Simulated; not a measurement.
# Collinear magnetic orders of GdNi

Aim: find out whether GdNi carries moments, and which collinear order costs least.

Main program and level: unnamed code; PBEsol with U = 6 eV on Gd f; plane-wave spin-polarised DFT, collinear, default PAW files, self-consistent single point.

## 1. Starting point

Symmetry: Cmcm, No. 63, orthorhombic system. Conventional cell: a = 3.778 Å, b = 10.365 Å, c = 4.221 Å, α = 90.00°, β = 90.00°, γ = 90.00°. Nearest to Gd lie 7 Ni at 2.90 to 2.99 Å. Nearest to Ni lie 2 Ni at 2.58 Å and 7 Gd at 2.90 to 2.99 Å. Farther neighbours are not listed.

Coordinates:

```cif
data_structure
_symmetry_space_group_name_H-M 'P 1'
_symmetry_Int_Tables_number 1
_cell_length_a 5.5160
_cell_length_b 5.5160
_cell_length_c 4.2210
_cell_angle_alpha 90.000
_cell_angle_beta 90.000
_cell_angle_gamma 139.947
_cell_volume 82.65
loop_
_atom_site_label
_atom_site_type_symbol
_atom_site_fract_x
_atom_site_fract_y
_atom_site_fract_z
_atom_site_occupancy
Gd1 Gd 0.86000 0.14000 0.25000 1
Gd2 Gd 0.14000 0.86000 0.75000 1
Ni3 Ni 0.57200 0.42800 0.25000 1
Ni4 Ni 0.42800 0.57200 0.75000 1
```

## 2. Order 1, typed as ferro ++++

The density is converged from the given moments; the state reached depends on that start.

All moments start parallel, the simplest order.

File input.yaml:

```yaml
crystal:
  lattice:
    - [1.889, -5.1825, 0.0]
    - [1.889, 5.1825, 0.0]
    - [0.0, 0.0, 4.221]
  atoms:
    - { symbol: Gd, position: [0.86, 0.14, 0.25], spin: 7.0 }
    - { symbol: Gd, position: [0.14, 0.86, 0.75], spin: 7.0 }
    - { symbol: Ni, position: [0.572, 0.428, 0.25], spin: 1.0 }
    - { symbol: Ni, position: [0.428, 0.572, 0.75], spin: 1.0 }
magnetization:
  spin_polarized: true
kpoints:
  mp_grid: { grid: [10, 10, 10] }
hamiltonian:
  xc: pbesol
  hubbard: { sites: [{ species: Gd, l: f, u_eff: 6.0 }] }
scf:
  occupations: { method: fermi_dirac, width: 0.05 }
  lower_state_search: "off"
checkpoint:
  write: ground.run
  compress: false
  write_wavefunctions: false
  write_every: 100000
output:
  write_density: true
  write_potential: true
  elf: true
  volumetric_format: npy
```

Started as:

```
dft run input.yaml --threads 4 --pin off --max-ram 8192MiB --backend cpu --events-out ev --progress --plain --runs-dir out
```

Numbers of over 12 decimals in the logs are rounded to 6 here.

Output:

```text
Gd: projections on atomic orbitals take those of the free atom [Kr 4d10] 4f7 5s2 5p6 5d1 6s2, of charge +0.00 (hamiltonian.pseudopotentials.projection_atoms); the dataset's partial waves leave at most 2.5e-4 of an orbital's norm unspanned inside its sphere
Ni: projections on atomic orbitals take those of the free atom [Ne] 3s2 3p6 3d8 4s2, of charge +0.00 (hamiltonian.pseudopotentials.projection_atoms); the dataset's partial waves leave at most 1.6e-6 of an orbital's norm unspanned inside its sphere
Engine: dft, aarch64-unknown-linux-gnu
Pseudopotentials: kind: paw
Pseudopotential: Gd, paw, valence charge 18, recommended cutoff 420 eV (normal), Gd.paw
Pseudopotential: Ni, paw, valence charge 18, recommended cutoff 420 eV (normal), Ni.paw
Functional definition: PBEsol
  exchange = pbesol_x
  correlation = pbesol_c
Crystal: 4 atoms, lattice volume = 82.645 Å³
Basis set: ecut = 420 eV, 1637 PW (Γ)
Bands: 53, of which v1, the nominal top of the filled ones, is band 36 counted from 1 (35 counted from 0)
Symmetry: 8 space group operations
Space group: Cmcm (ITA 63), of the structure as read, at distance tolerance 4.4e-5 Å
Magnetic group: BNS 63.457 (UNI 555), of the structure as read, at distance tolerance 4.4e-5 Å
k-points: 186 of 1000
Non-local potential: Gd, projectors of the file, l = 0: 3, l = 1: 2, l = 2: 2, l = 3: 3
Non-local potential: Ni, projectors of the file, l = 0: 3, l = 1: 2, l = 2: 3, l = 3: 1
PAW form: soft (Blöchl's): semilocal exchange-correlation on the pseudo side does not see the compensation charge
PAW frozen core: Gd, regenerated for the run's functional, and the local potential with it (the file was generated under x = pbe(κ = 0.804, μ = 0.219515), c = pbe(β = 0.066725))
PAW frozen core: Ni, regenerated for the run's functional, and the local potential with it (the file was generated under x = pbe(κ = 0.804, μ = 0.219515), c = pbe(β = 0.066725))
PAW one-centre angular grid: Gd, 590 points (default); XC on 64 Gauss nodes
PAW one-centre angular grid: Ni, 590 points (default); XC on 64 Gauss nodes
Initial density: superposition of atomic densities (chi_scale 0.1, normalization cell)
Starting moments: Σ|m| = 16 μB on 4 of 4 sites
Initial wavefunctions: pseudopotential atomic-orbital guess
Functional: x = pbesol(κ = 0.804, μ = 0.123457), c = pbesol(β = 0.046)
SCF iter   1: F=—  HF=-30065.368974 eV  |F-HF|=—  |Δ(HF+E_count)|=         —  Δρ=3.08e-1 (↑2.11e-1 ↓3.08e-1)  dr2=3.08e1  dr2_m=4.67e1  M=15.361 μB ∫|m|=15.361 μB  β_m=0.30  ethr=3.10e-3  ⟨swp⟩=6.0  Hψ=64843  notcnv=0  defer=15
preconditioner: auto → Kerker (q_TF=auto, 2.666 Å⁻¹)  [metal: Δε(μ)=0.006 eV  Ē_g=11.498 eV  σ=0.050 eV  W_gap=0.03  n_scr=26 (ndim 8)  ℏωp=29.5 eV  f_vac=0.000  D(μ)=1.96/eV (n_scr^D=12)]
spin=Collinear: Kerker preconditioning applied to the charge; magnetization (m = ρ↑ − ρ↓) channel mixes plain (no charge-response kernel on spin).
SCF iter   2: F=—  HF=-30065.252199 eV  |F-HF|=—  |Δ(HF+E_count)|=   1.17e-1  Δρ=1.92e-1 (↑1.80e-1 ↓1.92e-1)  dr2=3.64e0  dr2_m=2.49e1  M=15.412 μB ∫|m|=15.412 μB  β_m=0.30  ethr=3.10e-3  ⟨swp⟩=3.5  Hψ=47514  notcnv=0  defer=1188
SCF iter   3: F=—  HF=-30066.291076 eV  |F-HF|=—  |Δ(HF+E_count)|=    1.04e0  Δρ=1.48e-1 (↑1.17e-1 ↓1.48e-1)  dr2=5.08e0  dr2_m=1.29e1  M=15.172 μB ∫|m|=15.175 μB  β_m=0.30  ethr=3.10e-3  ⟨swp⟩=2.8  Hψ=39770  notcnv=0  defer=1183
SCF iter   4: F=—  HF=-30066.297905 eV  |F-HF|=—  |Δ(HF+E_count)|=   6.83e-3  Δρ=1.09e-1 (↑1.09e-1 ↓9.31e-2)  dr2=1.94e0  dr2_m=7.09e0  M=15.219 μB ∫|m|=15.242 μB  β_m=0.30  ethr=3.10e-3  ⟨swp⟩=3.4  Hψ=37394  notcnv=0  defer=1182
SCF iter   5: F=—  HF=-30066.595999 eV  |F-HF|=—  |Δ(HF+E_count)|=   2.98e-1  Δρ=7.11e-2 (↑7.11e-2 ↓6.88e-2)  dr2=3.20e-2  dr2_m=3.70e0  M=15.076 μB ∫|m|=15.184 μB  β_m=0.30  ethr=2.69e-3  ⟨swp⟩=2.6  Hψ=30995  notcnv=0  defer=1168
SCF iter   6: F=—  HF=-30066.923725 eV  |F-HF|=—  |Δ(HF+E_count)|=   3.28e-1  Δρ=6.10e-2 (↑6.10e-2 ↓4.57e-2)  dr2=1.18e0  dr2_m=1.95e0  M=15.026 μB ∫|m|=15.230 μB  β_m=0.30  ethr=4.45e-5  ⟨swp⟩=3.4  Hψ=44787  notcnv=0  defer=1159
SCF iter   7: F=—  HF=-30066.929101 eV  |F-HF|=—  |Δ(HF+E_count)|=   5.38e-3  Δρ=3.69e-2 (↑3.63e-2 ↓3.69e-2)  dr2=1.36e-2  dr2_m=1.01e0  M=14.927 μB ∫|m|=15.165 μB  β_m=0.30  ethr=4.45e-5  ⟨swp⟩=3.1  Hψ=37727  notcnv=0  defer=1161
SCF iter   8: F=—  HF=-30066.993683 eV  |F-HF|=—  |Δ(HF+E_count)|=   6.46e-2  Δρ=2.85e-2 (↑2.53e-2 ↓2.85e-2)  dr2=7.89e-2  dr2_m=5.27e-1  M=14.876 μB ∫|m|=15.153 μB  β_m=0.30  ethr=1.88e-5  ⟨swp⟩=2.1  Hψ=34026  notcnv=0  defer=1153
Mixer restart at iter 8: flushing history
spin-set hold released at iteration 8 (site moments contracting): the magnetisation degrees of freedom join the quasi-Newton model from the next iteration; the mixer history was flushed
SCF iter   9: F=—  HF=-30067.031867 eV  |F-HF|=—  |Δ(HF+E_count)|=   3.82e-2  Δρ=2.02e-2 (↑2.02e-2 ↓1.83e-2)  dr2=3.97e-3  dr2_m=2.79e-1  M=14.836 μB ∫|m|=15.167 μB  β_m=0.63  ethr=1.88e-5  ⟨swp⟩=2.0  Hψ=35262  notcnv=0  defer=1153
SCF iter  10: F=—  HF=-30067.380052 eV  |F-HF|=—  |Δ(HF+E_count)|=   3.48e-1  Δρ=3.79e-2 (↑3.79e-2 ↓3.76e-2)  dr2=3.48e0  dr2_m=4.72e-3  M=14.745 μB ∫|m|=15.055 μB  β_m=0.39  ethr=5.52e-6  ⟨swp⟩=4.1  Hψ=57166  notcnv=0  defer=1154  recentre
SCF iter  11: F=—  HF=-30067.071774 eV  |F-HF|=—  |Δ(HF+E_count)|=   3.08e-1  Δρ=2.62e-3 (↑1.90e-3 ↓2.62e-3)  dr2=9.82e-4  dr2_m=3.81e-3  M=14.719 μB ∫|m|=15.157 μB  β_m=0.71  ethr=5.52e-6  ⟨swp⟩=4.2  Hψ=59379  notcnv=0  defer=1163
SCF iter  12: F=—  HF=-30067.072558 eV  |F-HF|=—  |Δ(HF+E_count)|=   7.84e-4  Δρ=1.57e-3 (↑1.57e-3 ↓4.10e-4)  dr2=8.21e-4  dr2_m=7.12e-4  M=14.692 μB ∫|m|=15.165 μB  β_m=0.85  ethr=1.36e-6  ⟨swp⟩=2.0  Hψ=25264  notcnv=0  defer=1162
SCF iter  13: F=—  HF=-30067.072972 eV  |F-HF|=—  |Δ(HF+E_count)|=   4.14e-4  Δρ=1.40e-3 (↑1.40e-3 ↓9.76e-4)  dr2=3.63e-3  dr2_m=3.48e-5  M=14.677 μB ∫|m|=15.174 μB  β_m=0.76  ethr=1.14e-6  ⟨swp⟩=1.5  Hψ=20968  notcnv=0  defer=1162
SCF iter  14: F=—  HF=-30067.072696 eV  |F-HF|=—  |Δ(HF+E_count)|=   2.76e-4  Δρ=2.60e-4 (↑2.60e-4 ↓2.38e-4)  dr2=1.55e-4  dr2_m=5.95e-7  M=14.678 μB ∫|m|=15.171 μB  β_m=0.83  ethr=1.14e-6  ⟨swp⟩=2.0  Hψ=22923  notcnv=0  defer=1162
SCF iter  15: F=—  HF=-30067.072691 eV  |F-HF|=—  |Δ(HF+E_count)|=   5.18e-6  Δρ=1.35e-4 (↑1.35e-4 ↓1.31e-4)  dr2=4.72e-5  dr2_m=9.48e-8  M=14.678 μB ∫|m|=15.172 μB  β_m=0.91  ethr=2.15e-7  ⟨swp⟩=1.2  Hψ=19084  notcnv=0  defer=1162
SCF iter  16: F=—  HF=-30067.072688 eV  |F-HF|=—  |Δ(HF+E_count)|=   3.72e-6  Δρ=4.46e-5 (↑4.46e-5 ↓1.62e-5)  dr2=2.92e-6  dr2_m=1.64e-7  M=14.678 μB ∫|m|=15.173 μB  β_m=0.96  ethr=6.55e-8  ⟨swp⟩=1.6  Hψ=21206  notcnv=0  defer=1162
SCF iter  17: F=—  HF=-30067.072687 eV  |F-HF|=—  |Δ(HF+E_count)|=   1.03e-7  Δρ=2.52e-5 (↑2.52e-5 ↓1.21e-5)  dr2=9.97e-7  dr2_m=3.34e-8  M=14.678 μB ∫|m|=15.174 μB  β_m=0.98  ethr=4.06e-9  ⟨swp⟩=1.5  Hψ=19550  notcnv=0  defer=1162
SCF iter  18: F=-30067.072687 eV  HF=-30067.072687 eV  |F-HF|=1.74e-9  |Δ(HF+E_count)|=   6.24e-8  Δρ=1.49e-6 (↑1.49e-6 ↓1.01e-6)  dr2=8.63e-10  dr2_m=1.08e-9  M=14.678 μB ∫|m|=15.174 μB  ethr=1.39e-10  ⟨swp⟩=10.6  Hψ=68093  notcnv=0
SCF 1 converged in 18 iterations: F = -30067.072687 eV  dr2 = 8.63e-10
  greatest PAW one-centre occupation: 1.001 electrons in one spin orbital (limit 2), on the Ni atom at site 3 (counted from 0), in its partial waves of l = 1
SCF converged after 18 iterations
Magnetization: 14.6784 μB (43.3392 up, 28.6608 down)
Absolute magnetization: 15.1739 μB (∫|ρ↑−ρ↓|, with the PAW one-centre terms)
Spin contamination: 0.0719 ħ² per cell (⟨S²⟩ above its minimum at these occupations)
Per-site moments (μB) at R_I (Å): [(7.124360, 1.195311), (7.124360, 1.195311), (-0.107209, 1.066290), (-0.107209, 1.066290)]
Free energy (F): -30067.072687 eV
Harris-Foulkes:  -30067.072687 eV  (|F-HF|=1.74e-9)
Internal energy: -30067.046695 eV  (E = F + TS)
E sigma→0 (E₀):  -30067.059691 eV
Entropy (-TS):   -0.025992 eV (-6.498 meV/atom)
Fermi energy:    14.474807 eV
--- Per-component energies (eV) ---
  E_band       = -714.735475
  E_kinetic    = 1379.868863
  E_local      = -12515.214810  (includes V_loc(G=0)·N_el)
  E_nonlocal   = 1855.200698
  E_hartree    = 5299.073972
  E_xc         = -632.977017
  E_vxc        = -724.321601  (∫ρ·V_xc dr)
  E_hubbard    = 0.150361  (on-site DFT+U / exact-exchange correction)
  E_vhub       = -41.806719  (the Hubbard potential's part of the band-sum identity)
  E_paw        = -15886.611990  (= ΣΔE_a)
  E_vpaw       = -1266.611228  (= ΣTr[D̂ρ^β])
  E_aug_tail   = 0.000963  (compensation charges beyond the density's cutoff)
  E_ewald      = -9568.254655
  E_core_change = 1.716919  (= ΣΔE_core)
  E_smearing   = -0.025992  (= −TS)
  E_closure    = 0.000000  (closes the sum)
  Σ components = -30067.072687   (vs F -30067.072687, Δ=0.00e0)
--- Band table (eV; the first three rows and the last of 372) ---
  k-point 0 ↑: bands = [... 32 lower, 11.5872, 11.9078, 12.0057, 12.3061, 12.7694, 13.0956, 13.1996, 13.2245, ... 13 higher]
  k-point 1 ↑: bands = [... 32 lower, 11.5452, 11.9560, 12.1492, 12.3273, 12.7207, 13.0692, 13.1844, 13.2083, ... 13 higher]
  k-point 2 ↑: bands = [... 32 lower, 11.5244, 12.0834, 12.3911, 12.4480, 12.6545, 12.7702, 13.1662, 13.3498, ... 13 higher]
  k-point 185 ↓: bands = [... 32 lower, 16.8980, 16.8980, 17.6838, 17.6838, 17.7813, 17.7813, 17.8485, 17.8485, ... 13 higher]
Occupation matrices written to <dir>
```

The job ended after 52 s (4 threads of Arm Neoverse V1, shared host; peak memory 1.4 GiB).

In the SCF lines HF is the Harris–Foulkes energy and dr2 the Hartree energy of the density residual, in eV; the loop may stop once dr2 is under the threshold and the program's other checks hold. Hψ counts applications of the Hamiltonian.

Site moment by atom:

```
atom  site moment (μB)
 Gd1              7.12
 Gd2              7.12
 Ni3             -0.11
 Ni4             -0.11
```

The run ends ferromagnetic, with moments up to 7.12 μB; some typed moments fell under 0.15 μB.

Spin density in the bc plane of the conventional cell at fractional x = 0.000, with atoms of Gd and Ni within 0.2 Å of it.

Ten even steps from '0' (0 e/Å³) to '9' (13 e/Å³), each cell a mean:
```
00000000000000000000000000000
00000000000000000000000145200
00000000000000000000000289400
00000000000000000000000145200
00000000000000000000000000000
00000000000000000000000000000
00012100000000000000000000000
00168300000000000000000000000
00169400000000000000000000000
00012100000000000000000000000
00000000000000000000000000000
```
Columns run along b (10.4 Å), rows up along c (4.2 Å), edges of the conventional cell, whose origin can differ from the input's. Atoms in or near the plane, at fractional coordinates: Gd at (0.14, 0.25), Gd at (0.86, 0.75), Ni at (0.43, 0.25), Ni at (0.57, 0.75).

Valence density in the bc plane of the conventional cell at fractional x = 0.000, with atoms of Gd and Ni within 0.2 Å of it. It is the smooth field of the valence electrons, not physical close to the nuclei.

Ten steps, logarithmic in the rise over the least value, from '_' (0 e/Å³) to '@' (43 e/Å³), each cell a mean:
```
____________________________....--::..________::----::..__
____________________________..++####--..____..==****++::__
____________________________::##@@@@++..____::++####**--..
____________________________..++%%##==..____::==****++::__
____________________________..::----..________::--==--..__
____..::::..__________........__________________....______
__..--++++==::______..--++==::____________________________
__::==**##**--..____--##@@%%==..__________________________
__::==**##**--..____--##@@%%==..__________________________
__..--++++==::______..==++==::____________________________
____..::::..__________........____________________..______
```
Columns run along b (10.4 Å), rows up along c (4.2 Å), edges of the conventional cell, whose origin can differ from the input's. Atoms in or near the plane, at fractional coordinates: Gd at (0.14, 0.25), Gd at (0.86, 0.75), Ni at (0.43, 0.25), Ni at (0.57, 0.75).

ELF in the bc plane of the conventional cell at fractional x = 0.000, with atoms of Gd and Ni within 0.2 Å of it. It is the smooth field of the valence electrons, not physical close to the nuclei.

Values, 6 rows by 16 columns, each cell a mean:
```
0.16 0.17 0.16 0.16 0.27 0.35 0.35 0.29 0.23 0.29 0.28 0.29 0.37 0.72 0.68 0.25
0.21 0.31 0.29 0.29 0.24 0.20 0.29 0.25 0.35 0.52 0.26 0.24 0.56 0.61 0.70 0.43
0.14 0.16 0.19 0.14 0.27 0.40 0.33 0.28 0.22 0.25 0.31 0.31 0.28 0.63 0.57 0.19
0.17 0.61 0.74 0.50 0.24 0.31 0.27 0.26 0.25 0.35 0.35 0.30 0.17 0.15 0.17 0.18
0.27 0.75 0.54 0.68 0.24 0.25 0.45 0.44 0.23 0.31 0.21 0.22 0.28 0.29 0.31 0.26
0.14 0.48 0.65 0.38 0.25 0.35 0.25 0.23 0.26 0.32 0.39 0.33 0.15 0.18 0.17 0.15
```
Columns run along b (10.4 Å), rows up along c (4.2 Å), edges of the conventional cell, whose origin can differ from the input's. Atoms in or near the plane, at fractional coordinates: Gd at (0.14, 0.25), Gd at (0.86, 0.75), Ni at (0.43, 0.25), Ni at (0.57, 0.75).

## 3. Order 2, typed as antiferro +−+−

Now an order with opposed moments, at the same cutoff and smearing.

input.yaml, the sections that differ from step 2:

```yaml
crystal:
  lattice:
    - [1.889, -5.1825, 0.0]
    - [1.889, 5.1825, 0.0]
    - [0.0, 0.0, 4.221]
  atoms:
    - { symbol: Gd, position: [0.86, 0.14, 0.25], spin: 7.0 }
    - { symbol: Gd, position: [0.14, 0.86, 0.75], spin: -7.0 }
    - { symbol: Ni, position: [0.572, 0.428, 0.25], spin: 1.0 }
    - { symbol: Ni, position: [0.428, 0.572, 0.75], spin: -1.0 }
# magnetization, kpoints, hamiltonian, scf, checkpoint: as in step 2
# output: removed
```

Output:

```text
[...]
Crystal: 4 atoms, lattice volume = 82.645 Å³
Basis set: ecut = 420 eV, 1637 PW (Γ)
Bands: 53, of which v1, the nominal top of the filled ones, is band 36 counted from 1 (35 counted from 0)
Symmetry: 4 space group operations
[...]
k-points: 186 of 1000 (time reversal used)
[...]
Starting moments: Σ|m| = 16 μB on 4 of 4 sites
Starting magnetic order: antiferromagnet; an inversion exchanges its spin sublattices: spin-degenerate at every k-point
[...]
SCF iter   1: F=—  HF=-30065.612880 eV  |F-HF|=—  |Δ(HF+E_count)|=         —  Δρ=2.62e-1 (↑2.62e-1 ↓2.62e-1)  dr2=3.02e1  dr2_m=4.60e1  M=-0.000 μB ∫|m|=14.880 μB  β_m=0.30  ethr=3.10e-3  ⟨swp⟩=5.0  Hψ=62085  notcnv=0  defer=1089
[...]
SCF iter  20: F=-30067.039467 eV  HF=-30067.039467 eV  |F-HF|=8.14e-9  |Δ(HF+E_count)|=   2.47e-9  Δρ=1.94e-6 (↑1.62e-6 ↓1.94e-6)  dr2=8.30e-9  dr2_m=9.67e-11  M=-0.000 μB ∫|m|=14.545 μB  ethr=1.70e-11  ⟨swp⟩=1.7  Hψ=46784  notcnv=0
SCF 1 converged in 20 iterations: F = -30067.039467 eV  dr2 = 8.30e-9
[...]
SCF converged after 20 iterations
an eigenvalue changed by more than its tolerance at an iteration that met the thresholds in force, so the SCF went on 1 time: the last check found none over its tolerance
Magnetization: -0.0000 μB (36.0000 up, 36.0000 down)
Absolute magnetization: 14.5447 μB (∫|ρ↑−ρ↓|, with the PAW one-centre terms)
[...]
Per-site moments (μB) at R_I (Å): [(7.069842, 1.195311), (-7.069843, 1.195311), (0.011512, 1.066290), (-0.011511, 1.066290)]
Free energy (F): -30067.039467 eV
[...]
Internal energy: -30067.013626 eV  (E = F + TS)
E sigma→0 (E₀):  -30067.026546 eV
Entropy (-TS):   -0.025841 eV (-6.460 meV/atom)
Fermi energy:    14.461982 eV
[...]
Occupation matrices written to <dir>
```

Wall time 98 s (4 threads); peak memory 1.5 GiB.

Site moment by atom:

```
atom  site moment (μB)
 Gd1              7.07
 Gd2             -7.07
 Ni3              0.01
 Ni4             -0.01
```

The run ends antiferromagnetic, with moments up to 7.07 μB; some typed moments fell under 0.15 μB, 8.31 meV an atom above the first run in free energy.

## 4. Start 3: antiferro +−−+

A self-consistent run from these starting moments shows which magnetic state they lead to.

input.yaml, the sections that differ from step 3:

```yaml
crystal:
  lattice:
    - [1.889, -5.1825, 0.0]
    - [1.889, 5.1825, 0.0]
    - [0.0, 0.0, 4.221]
  atoms:
    - { symbol: Gd, position: [0.86, 0.14, 0.25], spin: 7.0 }
    - { symbol: Gd, position: [0.14, 0.86, 0.75], spin: -7.0 }
    - { symbol: Ni, position: [0.572, 0.428, 0.25], spin: -1.0 }
    - { symbol: Ni, position: [0.428, 0.572, 0.75], spin: 1.0 }
# magnetization, kpoints, hamiltonian, scf, checkpoint: as in step 3
```

Output:

```text
[...]
Crystal: 4 atoms, lattice volume = 82.645 Å³
Basis set: ecut = 420 eV, 1637 PW (Γ)
Bands: 53, of which v1, the nominal top of the filled ones, is band 36 counted from 1 (35 counted from 0)
Symmetry: 4 space group operations
[...]
k-points: 186 of 1000 (time reversal used)
[...]
Starting moments: Σ|m| = 16 μB on 4 of 4 sites
[...]
Absolute magnetization: 14.5447 μB (∫|ρ↑−ρ↓|, with the PAW one-centre terms)
[...]
Per-site moments (μB) at R_I (Å): [(7.069842, 1.195311), (-7.069842, 1.195311), (0.011506, 1.066290), (-0.011506, 1.066290)]
Free energy (F): -30067.039467 eV
[...]
Internal energy: -30067.013626 eV  (E = F + TS)
E sigma→0 (E₀):  -30067.026546 eV
Entropy (-TS):   -0.025841 eV (-6.460 meV/atom)
Fermi energy:    14.461986 eV
[...]
Occupation matrices written to <dir>
[key lines of the parts left out:]
SCF converged after 20 iterations
Magnetization: -0.0000 μB (36.0000 up, 36.0000 down)
```

Elapsed: 96 s, on 4 threads; peak memory 1.5 GiB.

Site moment by atom:

```
atom  site moment (μB)
 Gd1              7.07
 Gd2             -7.07
 Ni3              0.01
 Ni4             -0.01
```

The run ends antiferromagnetic, with moments up to 7.07 μB; some typed moments fell under 0.15 μB, 8.31 meV an atom above the first run in free energy.

(Part 1 of 2 ends here.)

[Logs and program files are shortened in this print: banners, set-up blocks, solver, clock and traceback lines can be left out without a mark of their own.]

[Logs are printed without paths, hosts, clocks, repeated set-up lines and the standing remarks that a program may print on its own settings, such as how far it seeks lower states.]

[Hosts, paths, dates, database ids (printed as entryN), source tags and the programs' standing remarks are cut or masked in the printed files.]

[Where a cell is said to come from a database of computed structures, the database is the Materials Project.]
